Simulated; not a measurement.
# BaLiF3 (Pm-3m): the host for defect calculations

Aim: the runs on the perfect crystal BaLiF3 (Pm-3m) that a defect calculation needs first.

Main program and level: unnamed code; plane-wave PAW DFT, r2SCAN; relaxation of the host's cell and atoms, in the first sound run; inputs show where later runs differ.

## (1) The starting structure

It takes space group Pm-3m (No. 221, cubic). The conventional cell has a = 3.989 Å, b = 3.989 Å, c = 3.989 Å, α = 90.00°, β = 90.00°, γ = 90.00°. Nearest to Ba lie 12 F at 2.82 Å. Nearest to Li lie 6 F at 1.99 Å. Nearest to F lie 2 Li at 1.99 Å and 4 Ba at 2.82 Å. Farther neighbours and most contacts between anions are not listed.

## (2) Host cell relaxation

Cell and atoms are relaxed together, until forces and stress fall under their thresholds.

The input, cell/input.yaml:

```yaml
crystal:
  lattice:
    - [3.9885816, 0.0, 0.0]
    - [0.0, 3.9885816, 0.0]
    - [0.0, 0.0, 3.9885816]
  atoms:
    - { symbol: Ba, position: [0.0, 0.0, 0.0] }
    - { symbol: Li, position: [0.5, 0.5, 0.5] }
    - { symbol: F, position: [0.0, 0.5, 0.5] }
    - { symbol: F, position: [0.5, 0.5, 0.0] }
    - { symbol: F, position: [0.5, 0.0, 0.5] }
basis:
  ecutwfc: 500
  xc_grid: 2
hamiltonian:
  xc: r2scan
kpoints:
  mp_grid: { grid: [7, 7, 7] }
scf:
  occupations: { method: fixed }
  max_iter: 100
relax:
  f_tol: 0.005
  max_steps: 60
  cell: {}
output:
  forces: true
  stress: true
checkpoint:
  write: "../cell.run"
  compress: false
  write_wavefunctions: false
  write_every: 100000
```

Started as:

```
dft run input.yaml --threads 4 --pin off --max-ram 7536MiB --backend cpu --events-out ev --progress --plain --runs-dir out
```

Numbers of over 12 decimals in the logs are rounded to 6 here.

What it wrote:

```text
[... repeated set-up lines and file paths are left out, and long positions are rounded to six places ...]
Engine: dft, aarch64-unknown-linux-gnu
Pseudopotentials: kind: paw
Pseudopotential: Ba, paw, valence charge 10, recommended cutoff 500 eV (meta_gga), Ba.paw
Pseudopotential: Li, paw, valence charge 3, recommended cutoff 500 eV (meta_gga), Li.paw
Pseudopotential: F, paw, valence charge 7, recommended cutoff 500 eV (meta_gga), F.paw
Functional definition: r2SCAN
  parameter k0 = 0.174
  parameter k1 = 0.065
  parameter a1 = 4.9479
  exchange = r2scan_x(k0 = k0, k1 = k1, a1 = a1)
  correlation = r2scan_c
Crystal: 5 atoms, lattice volume = 63.453 Å³
Basis set: ecut = 500 eV, 1575 PW (Γ), exchange–correlation on 60×60×60 points (8 copies of the dense FFT grid, shifted against one another)
Bands: 22, of which v1, the nominal top of the filled ones, is band 17 counted from 1 (16 counted from 0)
Symmetry: 48 space group operations
Space group: Pm-3m (ITA 221), of the structure as read, at distance tolerance 4.0e-5 Å
k-points: 20 of 343
Non-local potential: Ba, projectors of the file, l = 0: 3, l = 1: 2, l = 2: 2, l = 3: 2
Non-local potential: Li, projectors of the file, l = 0: 3, l = 1: 2, l = 2: 1
Non-local potential: F, projectors of the file, l = 0: 2, l = 1: 2, l = 2: 1
PAW form: soft (Blöchl's): semilocal exchange-correlation on the pseudo side does not see the compensation charge
PAW frozen core: Ba, regenerated for the run's functional (the file was generated under x = pbe(κ = 0.804, μ = 0.219515), c = pbe(β = 0.066725))
PAW frozen core: F, regenerated for the run's functional (the file was generated under x = pbe(κ = 0.804, μ = 0.219515), c = pbe(β = 0.066725))
PAW one-centre angular grid: Ba, 302 points (default); XC on 160 Gauss nodes
PAW one-centre angular grid: Li, 302 points (default); XC on 327 of its mesh's 2665 points in the sphere
PAW one-centre angular grid: F, 302 points (default); XC on 160 Gauss nodes
Initial density: superposition of atomic densities (neutral atoms: chi_scale 0, normalization atom), corrected by the library's trained network
Initial wavefunctions: pseudopotential atomic-orbital guess
Functional: x = r2scan, c = r2scan; τ floored in thin density (d = 2e-4 eV/Å³)
SCF iter   1: F=—  HF=-8609.035376 eV  |F-HF|=—  |Δ(HF+E_count)|=         —  Δρ=9.56e-3  dr2=6.47e-2  dr2_τ=9.79e-2  ethr=1.77e-3  ⟨swp⟩=5.0  Hψ=2016  notcnv=0  defer=59
preconditioner: auto → Resta (q_TF=auto, 2.459 Å⁻¹)  ε∞=3.1  [insulator: Δε(μ)=7.712 eV  Ē_g=18.181 eV  n_scr=18 (ndim 8)  ℏωp=26.4 eV  f_vac=0.000  ε∞_Penn≈3.1]
SCF iter   2: F=—  HF=-8609.143881 eV  |F-HF|=—  |Δ(HF+E_count)|=   1.09e-1  Δρ=4.25e-3  dr2=6.99e-3  dr2_τ=1.32e-3  ethr=1.90e-4  ⟨swp⟩=2.6  Hψ=963  notcnv=0  defer=59
SCF iter   3: F=—  HF=-8609.141942 eV  |F-HF|=—  |Δ(HF+E_count)|=   1.94e-3  Δρ=1.56e-3  dr2=1.41e-3  dr2_τ=1.60e-4  ethr=2.06e-5  ⟨swp⟩=3.0  Hψ=780  notcnv=0  defer=39
automatic band count: iteration 3 solves 21 bands in place of 22: the levels show a gap, and the empty bands left out lie too high to hold charge; the band table lists the bands solved (type scf.n_extra_bands for more)
SCF iter   4: F=—  HF=-8609.141441 eV  |F-HF|=—  |Δ(HF+E_count)|=   5.01e-4  Δρ=3.36e-4  dr2=3.77e-5  dr2_τ=6.87e-6  ethr=4.16e-6  ⟨swp⟩=3.1  Hψ=804  notcnv=0  defer=39
SCF iter   5: F=—  HF=-8609.141452 eV  |F-HF|=—  |Δ(HF+E_count)|=   1.03e-5  Δρ=4.21e-5  dr2=9.72e-7  dr2_τ=1.03e-7  ethr=1.11e-7  ⟨swp⟩=2.1  Hψ=718  notcnv=0  defer=39
SCF iter   6: F=-8609.141452 eV  HF=-8609.141452 eV  |F-HF|=6.04e-9  |Δ(HF+E_count)|=   4.35e-7  Δρ=5.81e-6  dr2=2.50e-8  dr2_τ=3.36e-9  ethr=2.94e-10  ⟨swp⟩=5.0  Hψ=1610  notcnv=0
SCF 1 converged in 6 iterations: F = -8609.141452 eV  dr2 = 2.50e-8
  greatest PAW one-centre occupation: 0.999 electrons in one spin orbital (limit 2), on the Li atom at site 1 (counted from 0), in its partial waves of l = 0
relax step   1: F+E_penalty+E_count = -8609.14145199 eV  Δ(F+E_penalty+E_count) = +0.000e0 eV  max|allowed force component| = 1.223e-28 eV/Å  Δτ_max = 0.0000 Å  P = -0.411 GPa  Ω = 63.453 Å³  (6 SCF iters, dr2 threshold 1.00e-7 eV, accepted)
[... the SCF cycles and remarks between the steps are left out from here to the last step ...]
relax step   2: F+E_penalty+E_count = -8609.14205251 eV  Δ(F+E_penalty+E_count) = -6.005e-4 eV  max|allowed force component| = 2.835e-29 eV/Å  Δτ_max = 0.0000 Å  P = -0.021 GPa  Ω = 63.138 Å³  energy of the carried Pulay correction = +1.724e-4 eV  (4 SCF iters, dr2 threshold 4.23e-7 eV, accepted)
Initial wavefunctions: pseudopotential atomic-orbital guess (no wavefunctions were taken with the density)
iter 1 solved again at ethr=3.26e-7 eV; its pass at ethr=3.10e-3 eV (dr2=1.11e-4 eV) is discarded
SCF iter   1: F=—  HF=-8609.141907 eV  |F-HF|=—  |Δ(HF+E_count)|=         —  Δρ=1.75e-5  dr2=7.51e-8  dr2_τ=6.76e-8  ethr=3.26e-7  ⟨swp⟩=2.4  Hψ=2999  notcnv=0  defer=60
eigensolver tolerance schedule: the retry pair's looser diagonalisation over-reported the residual by 1474.29 of it (diagonalisation noise at 0.18 of the residual, at the tolerance the schedule requests for it); [...]
SCF iter   2: F=—  HF=-8609.141906 eV  |F-HF|=—  |Δ(HF+E_count)|=   1.09e-6  Δρ=9.74e-6  dr2=3.05e-8  dr2_τ=8.42e-9  ethr=2.21e-10  ⟨swp⟩=2.0  Hψ=742  notcnv=0  defer=58
SCF iter   3: F=—  HF=-8609.141906 eV  |F-HF|=—  |Δ(HF+E_count)|=   2.77e-8  Δρ=5.66e-6  dr2=1.12e-8  dr2_τ=1.16e-9  ethr=8.98e-11  ⟨swp⟩=2.0  Hψ=740  notcnv=0  defer=58
SCF iter   4: F=—  HF=-8609.141906 eV  |F-HF|=—  |Δ(HF+E_count)|=   2.21e-9  Δρ=1.25e-6  dr2=5.99e-10  dr2_τ=9.09e-11  ethr=3.29e-11  ⟨swp⟩=2.0  Hψ=600  notcnv=0  defer=58
SCF iter   5: F=—  HF=-8609.141906 eV  |F-HF|=—  |Δ(HF+E_count)|=  3.27e-11  Δρ=7.11e-7  dr2=1.76e-10  dr2_τ=1.35e-11  ethr=1.76e-12  ⟨swp⟩=2.0  Hψ=719  notcnv=0  defer=58
SCF iter   6: F=-8609.141906 eV  HF=-8609.141906 eV  |F-HF|=1.46e-11  |Δ(HF+E_count)|=  3.64e-11  Δρ=2.12e-7  dr2=1.57e-11  dr2_τ=1.10e-12  ethr=1.00e-12  ⟨swp⟩=2.0  Hψ=1461  notcnv=0
SCF 3 converged in 6 iterations: F = -8609.141906 eV  dr2 = 1.57e-11
relax step   3: F+E_penalty+E_count = -8609.14190578 eV  Δ(F+E_penalty+E_count) = +1.467e-4 eV  max|allowed force component| = 5.769e-29 eV/Å  Δτ_max = 0.0000 Å  P = -0.018 GPa  Ω = 63.138 Å³  stress off target by 1.76e-2 GPa  SCF on the basis re-selected at this cell (its energy is not comparable with the rows above)  (6 SCF iters)
basis re-selected at this cell: Δ(F+E_penalty+E_count) = +1.467e-4 eV, ΔP = +0.004 GPa vs the last step (what re-selecting the basis moved, of the pressure what is left beyond the Pulay correction that the steps carried, after the strain that the cell walked [...]
SCF converged after 6 iterations
Free energy (F): -8609.141906 eV
Harris-Foulkes:  -8609.141906 eV  (|F-HF|=1.46e-11)
Internal energy: -8609.141906 eV  (E = F + TS)
E sigma→0 (E₀):  -8609.141906 eV
Fermi energy:    4.432767 eV
--- Per-component energies (eV) ---
  E_band       = -174.826223
  E_kinetic    = 820.156188
  E_local      = -1914.109691  (includes V_loc(G=0)·N_el)
  E_nonlocal   = 240.626416
  E_hartree    = 710.496184
  E_xc         = -409.710766
  E_vxc        = -517.175479  (∫ρ·V_xc dr)
  E_paw        = -5882.375640  (= ΣΔE_a)
  E_vpaw       = -259.293577  (= ΣTr[D̂ρ^β])
  E_aug_tail   = 0.003297  (compensation charges beyond the density's cutoff)
  E_vtau       = 33.974059  (kinetic-family band-sum trace: ∫τ·v_τ [+ j·A + Jᵃ·Aᵃ] dr)
  E_ewald      = -2174.204135
  E_core_change = -0.023759  (= ΣΔE_core)
  E_smearing   = -0.000000  (= −TS)
  E_closure    = -0.000000  (closes the sum)
  Σ components = -8609.141906   (vs F -8609.141906, Δ=0.00e0)
--- Forces (eV/Å), atoms counted from 1 ---
  atom   1  Ba    -0.00000000    -0.00000000    -0.00000000
  atom   2  Li     0.00000000    -0.00000000     0.00000000
  atom   3  F      0.00000000     0.00000000    -0.00000000
  atom   4  F      0.00000000     0.00000000     0.00000000
  atom   5  F     -0.00000000     0.00000000     0.00000000
  max |Σ_I F_I| component: 6.92e-29 eV/Å
--- Stress (GPa, compression-positive) ---
       -0.017648      -0.000000      -0.000000
       -0.000000      -0.017648       0.000000
       -0.000000       0.000000      -0.017648
  P = ⅓ Tr σ = -0.0176 GPa (-0.176 kbar)
--- Relaxed structure (2 steps of the walk, 2 accepted, 1 SCFs on fresh bases) ---
  F+E_penalty+E_count = -8609.14190578 eV   max|allowed force component| = 5.769e-29 eV/Å   (the final SCF, on the basis selected at the relaxed cell)
  cell:  # Å, volume = 63.1378 Å³
    - [3.981957, 0, 0]
    - [0, 3.981957, 0]
    - [0, 0, 3.981957]
  atoms:
    - { symbol: Ba, position: [0, 0, 0] }
    - { symbol: Li, position: [0.500000, 0.500000, 0.500000] }
    - { symbol: F, position: [0, 0.500000, 0.500000] }
    - { symbol: F, position: [0.500000, 0.500000, 0] }
    - { symbol: F, position: [0.500000, 0, 0.500000] }
```

The job ended after 5.6 s (4 threads of Arm Neoverse V2, shared host; peak memory 0.47 GiB).

Step by step:

```csv
step,energy less that of the first step (eV),largest force component (eV/Å),pressure (GPa),volume (Å³)
1,0.0000,0.0000,-0.41,63.45
2,-0.0006,0.0000,-0.02,63.14
3*,-0.0005,0.0000,-0.02,63.14
```

Relaxation steps marked * repeat the geometry before them on a plane-wave basis chosen anew for their cell, so energy and pressure can jump there.

The run keeps the 48 symmetry operations that it works with, so distortions that break them were not tested.

```csv
"conventional cell, symmetrised",before,after,change
a (Å),3.989,3.982,-0.2 %
b (Å),3.989,3.982,-0.2 %
c (Å),3.989,3.982,-0.2 %
volume (Å³/atom),12.69,12.63,-0.5 %
```

The relaxed structure:

```xyz
5
Lattice="3.9820 0.0000 0.0000 0.0000 3.9820 0.0000 0.0000 0.0000 3.9820" Properties=species:S:1:pos:R:3 pbc="T T T"
Ba    0.0000    0.0000    0.0000
Li    1.9910    1.9910    1.9910
F     0.0000    1.9910    1.9910
F     1.9910    1.9910    0.0000
F     1.9910    0.0000    1.9910
```

This step gave:

| Item | Value |
| --- | --- |
| pressure | -0.01765 GPa |

The cell shrank by 0.5 % in volume.

## (3) Primitive cell on a dense mesh

A dense mesh gives the host's converged energy, against which the supercell's sampling is tested.

This step: plane-wave PAW DFT, r2SCAN; single point of the host's primitive cell on a dense mesh.

The input, dense/input.yaml:

```yaml
crystal:
  lattice:
    - [3.981956542, 0.0, 0.0]
    - [0.0, 3.981956542, 0.0]
    - [0.0, 0.0, 3.981956542]
  atoms:
    - { symbol: Ba, position: [0.0, 0.0, 0.0] }
    - { symbol: Li, position: [0.5, 0.5, 0.5] }
    - { symbol: F, position: [0.0, 0.5, 0.5] }
    - { symbol: F, position: [0.5, 0.5, 0.0] }
    - { symbol: F, position: [0.5, 0.0, 0.5] }
basis:
  ecutwfc: 500
  xc_grid: 2
hamiltonian:
  xc: r2scan
kpoints:
  mp_grid: { grid: [7, 7, 7] }
scf:
  occupations: { method: fermi_dirac, width: 0.01 }
  max_iter: 80
```

What it wrote:

```text
[...]
Crystal: 5 atoms, lattice volume = 63.138 Å³
Basis set: ecut = 500 eV, 1575 PW (Γ), exchange–correlation on 60×60×60 points (8 copies of the dense FFT grid, shifted against one another)
Bands: 22, of which v1, the nominal top of the filled ones, is band 17 counted from 1 (16 counted from 0)
Symmetry: 48 space group operations
[...]
k-points: 20 of 343
[...]
SCF iter   1: F=—  HF=-8609.035231 eV  |F-HF|=—  |Δ(HF+E_count)|=         —  Δρ=9.68e-3  dr2=6.57e-2  dr2_τ=9.89e-2  ethr=1.77e-3  ⟨swp⟩=10.0  Hψ=2949  notcnv=0
[...]
SCF iter   6: F=-8609.141906 eV  HF=-8609.141906 eV  |F-HF|=9.93e-9  |Δ(HF+E_count)|=   4.86e-7  Δρ=4.97e-6  dr2=1.87e-8  dr2_τ=3.05e-9  ethr=2.94e-10  ⟨swp⟩=3.0  Hψ=1151  notcnv=0
SCF 1 converged in 6 iterations: F = -8609.141906 eV  dr2 = 1.87e-8
[...]
SCF converged after 6 iterations
Free energy (F): -8609.141906 eV
[...]
Internal energy: -8609.141906 eV  (E = F + TS)
E sigma→0 (E₀):  -8609.141906 eV
Fermi energy:    8.139423 eV
[...]
```

Run time: 1 s. Hardware: 4 threads; peak memory 0.44 GiB.

## (4) Self-consistent run

This step: plane-wave PAW DFT, r2SCAN; single point of the defect-free supercell, a test of its k-points.

System of this step: BaLiF3 (Pm-3m). The cell holds 80 atoms: 16 Ba, 16 Li and 48 F. Cell: a = 11.263 Å, b = 11.263 Å, c = 11.263 Å, α = 60.0°, β = 60.0°, γ = 60.0°.

The input, pristine.sampling/input.yaml:

```yaml
crystal:
  lattice:
    - [0.0, 7.963913084, 7.963913084]
    - [7.963913084, 0.0, 7.963913084]
    - [7.963913084, 7.963913084, 0.0]
  atoms:
    - { symbol: Ba, position: [0.0, 0.0, 0.0] }
    - { symbol: Ba, position: [0.25, 0.25, 0.25] }
    - { symbol: Li, position: [0.125, 0.125, 0.125] }
    - { symbol: Li, position: [0.375, 0.375, 0.375] }
    - { symbol: F, position: [0.0, 0.25, 0.25] }
    - { symbol: F, position: [0.25, 0.0, 0.0] }
    - { symbol: F, position: [0.0, 0.0, 0.25] }
    - { symbol: F, position: [0.25, 0.25, 0.0] }
    - { symbol: F, position: [0.0, 0.25, 0.0] }
    - { symbol: F, position: [0.25, 0.0, 0.25] }
    - { symbol: Ba, position: [0.0, 0.0, 0.5] }
    - { symbol: Ba, position: [0.25, 0.25, 0.75] }
    - { symbol: Li, position: [0.125, 0.125, 0.625] }
    - { symbol: Li, position: [0.375, 0.375, 0.875] }
    - { symbol: F, position: [0.0, 0.25, 0.75] }
    - { symbol: F, position: [0.25, 0.0, 0.5] }
    - { symbol: F, position: [0.0, 0.0, 0.75] }
    - { symbol: F, position: [0.25, 0.25, 0.5] }
    - { symbol: F, position: [0.0, 0.25, 0.5] }
    - { symbol: F, position: [0.25, 0.0, 0.75] }
    - { symbol: Ba, position: [0.0, 0.5, 0.0] }
    - { symbol: Ba, position: [0.25, 0.75, 0.25] }
    - { symbol: Li, position: [0.125, 0.625, 0.125] }
    - { symbol: Li, position: [0.375, 0.875, 0.375] }
    - { symbol: F, position: [0.0, 0.75, 0.25] }
    - { symbol: F, position: [0.25, 0.5, 0.0] }
    - { symbol: F, position: [0.0, 0.5, 0.25] }
    - { symbol: F, position: [0.25, 0.75, 0.0] }
    - { symbol: F, position: [0.0, 0.75, 0.0] }
    - { symbol: F, position: [0.25, 0.5, 0.25] }
    - { symbol: Ba, position: [0.0, 0.5, 0.5] }
    - { symbol: Ba, position: [0.25, 0.75, 0.75] }
    - { symbol: Li, position: [0.125, 0.625, 0.625] }
    - { symbol: Li, position: [0.375, 0.875, 0.875] }
    - { symbol: F, position: [0.0, 0.75, 0.75] }
    - { symbol: F, position: [0.25, 0.5, 0.5] }
    - { symbol: F, position: [0.0, 0.5, 0.75] }
    - { symbol: F, position: [0.25, 0.75, 0.5] }
    - { symbol: F, position: [0.0, 0.75, 0.5] }
    - { symbol: F, position: [0.25, 0.5, 0.75] }
    - { symbol: Ba, position: [0.5, 0.0, 0.0] }
    - { symbol: Ba, position: [0.75, 0.25, 0.25] }
    - { symbol: Li, position: [0.625, 0.125, 0.125] }
    - { symbol: Li, position: [0.875, 0.375, 0.375] }
    - { symbol: F, position: [0.5, 0.25, 0.25] }
    - { symbol: F, position: [0.75, 0.0, 0.0] }
    - { symbol: F, position: [0.5, 0.0, 0.25] }
    - { symbol: F, position: [0.75, 0.25, 0.0] }
    - { symbol: F, position: [0.5, 0.25, 0.0] }
    - { symbol: F, position: [0.75, 0.0, 0.25] }
    - { symbol: Ba, position: [0.5, 0.0, 0.5] }
    - { symbol: Ba, position: [0.75, 0.25, 0.75] }
    - { symbol: Li, position: [0.625, 0.125, 0.625] }
    - { symbol: Li, position: [0.875, 0.375, 0.875] }
    - { symbol: F, position: [0.5, 0.25, 0.75] }
    - { symbol: F, position: [0.75, 0.0, 0.5] }
    - { symbol: F, position: [0.5, 0.0, 0.75] }
    - { symbol: F, position: [0.75, 0.25, 0.5] }
    - { symbol: F, position: [0.5, 0.25, 0.5] }
    - { symbol: F, position: [0.75, 0.0, 0.75] }
    - { symbol: Ba, position: [0.5, 0.5, 0.0] }
    - { symbol: Ba, position: [0.75, 0.75, 0.25] }
    - { symbol: Li, position: [0.625, 0.625, 0.125] }
    - { symbol: Li, position: [0.875, 0.875, 0.375] }
    - { symbol: F, position: [0.5, 0.75, 0.25] }
    - { symbol: F, position: [0.75, 0.5, 0.0] }
    - { symbol: F, position: [0.5, 0.5, 0.25] }
    - { symbol: F, position: [0.75, 0.75, 0.0] }
    - { symbol: F, position: [0.5, 0.75, 0.0] }
    - { symbol: F, position: [0.75, 0.5, 0.25] }
    - { symbol: Ba, position: [0.5, 0.5, 0.5] }
    - { symbol: Ba, position: [0.75, 0.75, 0.75] }
    - { symbol: Li, position: [0.625, 0.625, 0.625] }
    - { symbol: Li, position: [0.875, 0.875, 0.875] }
    - { symbol: F, position: [0.5, 0.75, 0.75] }
    - { symbol: F, position: [0.75, 0.5, 0.5] }
    - { symbol: F, position: [0.5, 0.5, 0.75] }
    - { symbol: F, position: [0.75, 0.75, 0.5] }
    - { symbol: F, position: [0.5, 0.75, 0.5] }
    - { symbol: F, position: [0.75, 0.5, 0.75] }
basis:
  ecutwfc: 500
  xc_grid: 2
hamiltonian:
  xc: r2scan
kpoints:
  mp_grid: { grid: [1, 1, 1] }
scf:
  occupations: { method: fermi_dirac, width: 0.01 }
  max_iter: 80
```

What it wrote:

```text
[...]
Crystal: 80 atoms, lattice volume = 1010.205 Å³
Basis set: ecut = 500 eV, 25749 PW (Γ), exchange–correlation on 180×180×180 points (8 copies of the dense FFT grid, shifted against one another)
Bands: 352, of which v1, the nominal top of the filled ones, is band 272 counted from 1 (271 counted from 0)
Symmetry: 768 space group operations
[...]
k-points: 1
[...]
SCF iter   1: F=—  HF=-137743.957253 eV  |F-HF|=—  |Δ(HF+E_count)|=         —  Δρ=9.91e-3  dr2=1.09e0  dr2_τ=1.60e0  ethr=1.77e-3  ⟨swp⟩=6.0  Hψ=1540  notcnv=0  defer=54
[...]
SCF iter   7: F=-137745.633298 eV  HF=-137745.633298 eV  |F-HF|=1.86e-9  |Δ(HF+E_count)|=   3.66e-8  Δρ=1.08e-6  dr2=1.48e-8  dr2_τ=5.94e-10  ethr=1.84e-10  ⟨swp⟩=3.0  Hψ=597  notcnv=0
SCF 1 converged in 7 iterations: F = -137745.633298 eV  dr2 = 1.48e-8
[...]
SCF converged after 7 iterations
Free energy (F): -137745.633298 eV
[...]
Internal energy: -137745.633298 eV  (E = F + TS)
E sigma→0 (E₀):  -137745.633298 eV
Fermi energy:    8.141528 eV
[...]
```

The job ended after 12 s (4 threads; peak memory 2 GiB; 43 s of CPU time).

This step gave:

```yaml
energy_over_dense_mesh: 0.007965 eV/atom
```

[end of part 1 of 3]

[Logs are printed without paths, hosts, clocks, repeated set-up lines and the standing remarks that a program may print on its own settings, such as how far it seeks lower states.]

[Hosts, paths, dates, database ids (printed as entryN), source tags and the programs' standing remarks are cut or masked in the printed files.]

[Runs of the host that timed out are not shown.]

[For some hosts the program warned that the k-mesh of the response run may be too coarse for force constants and the static dielectric constant; such warnings are not always shown.]
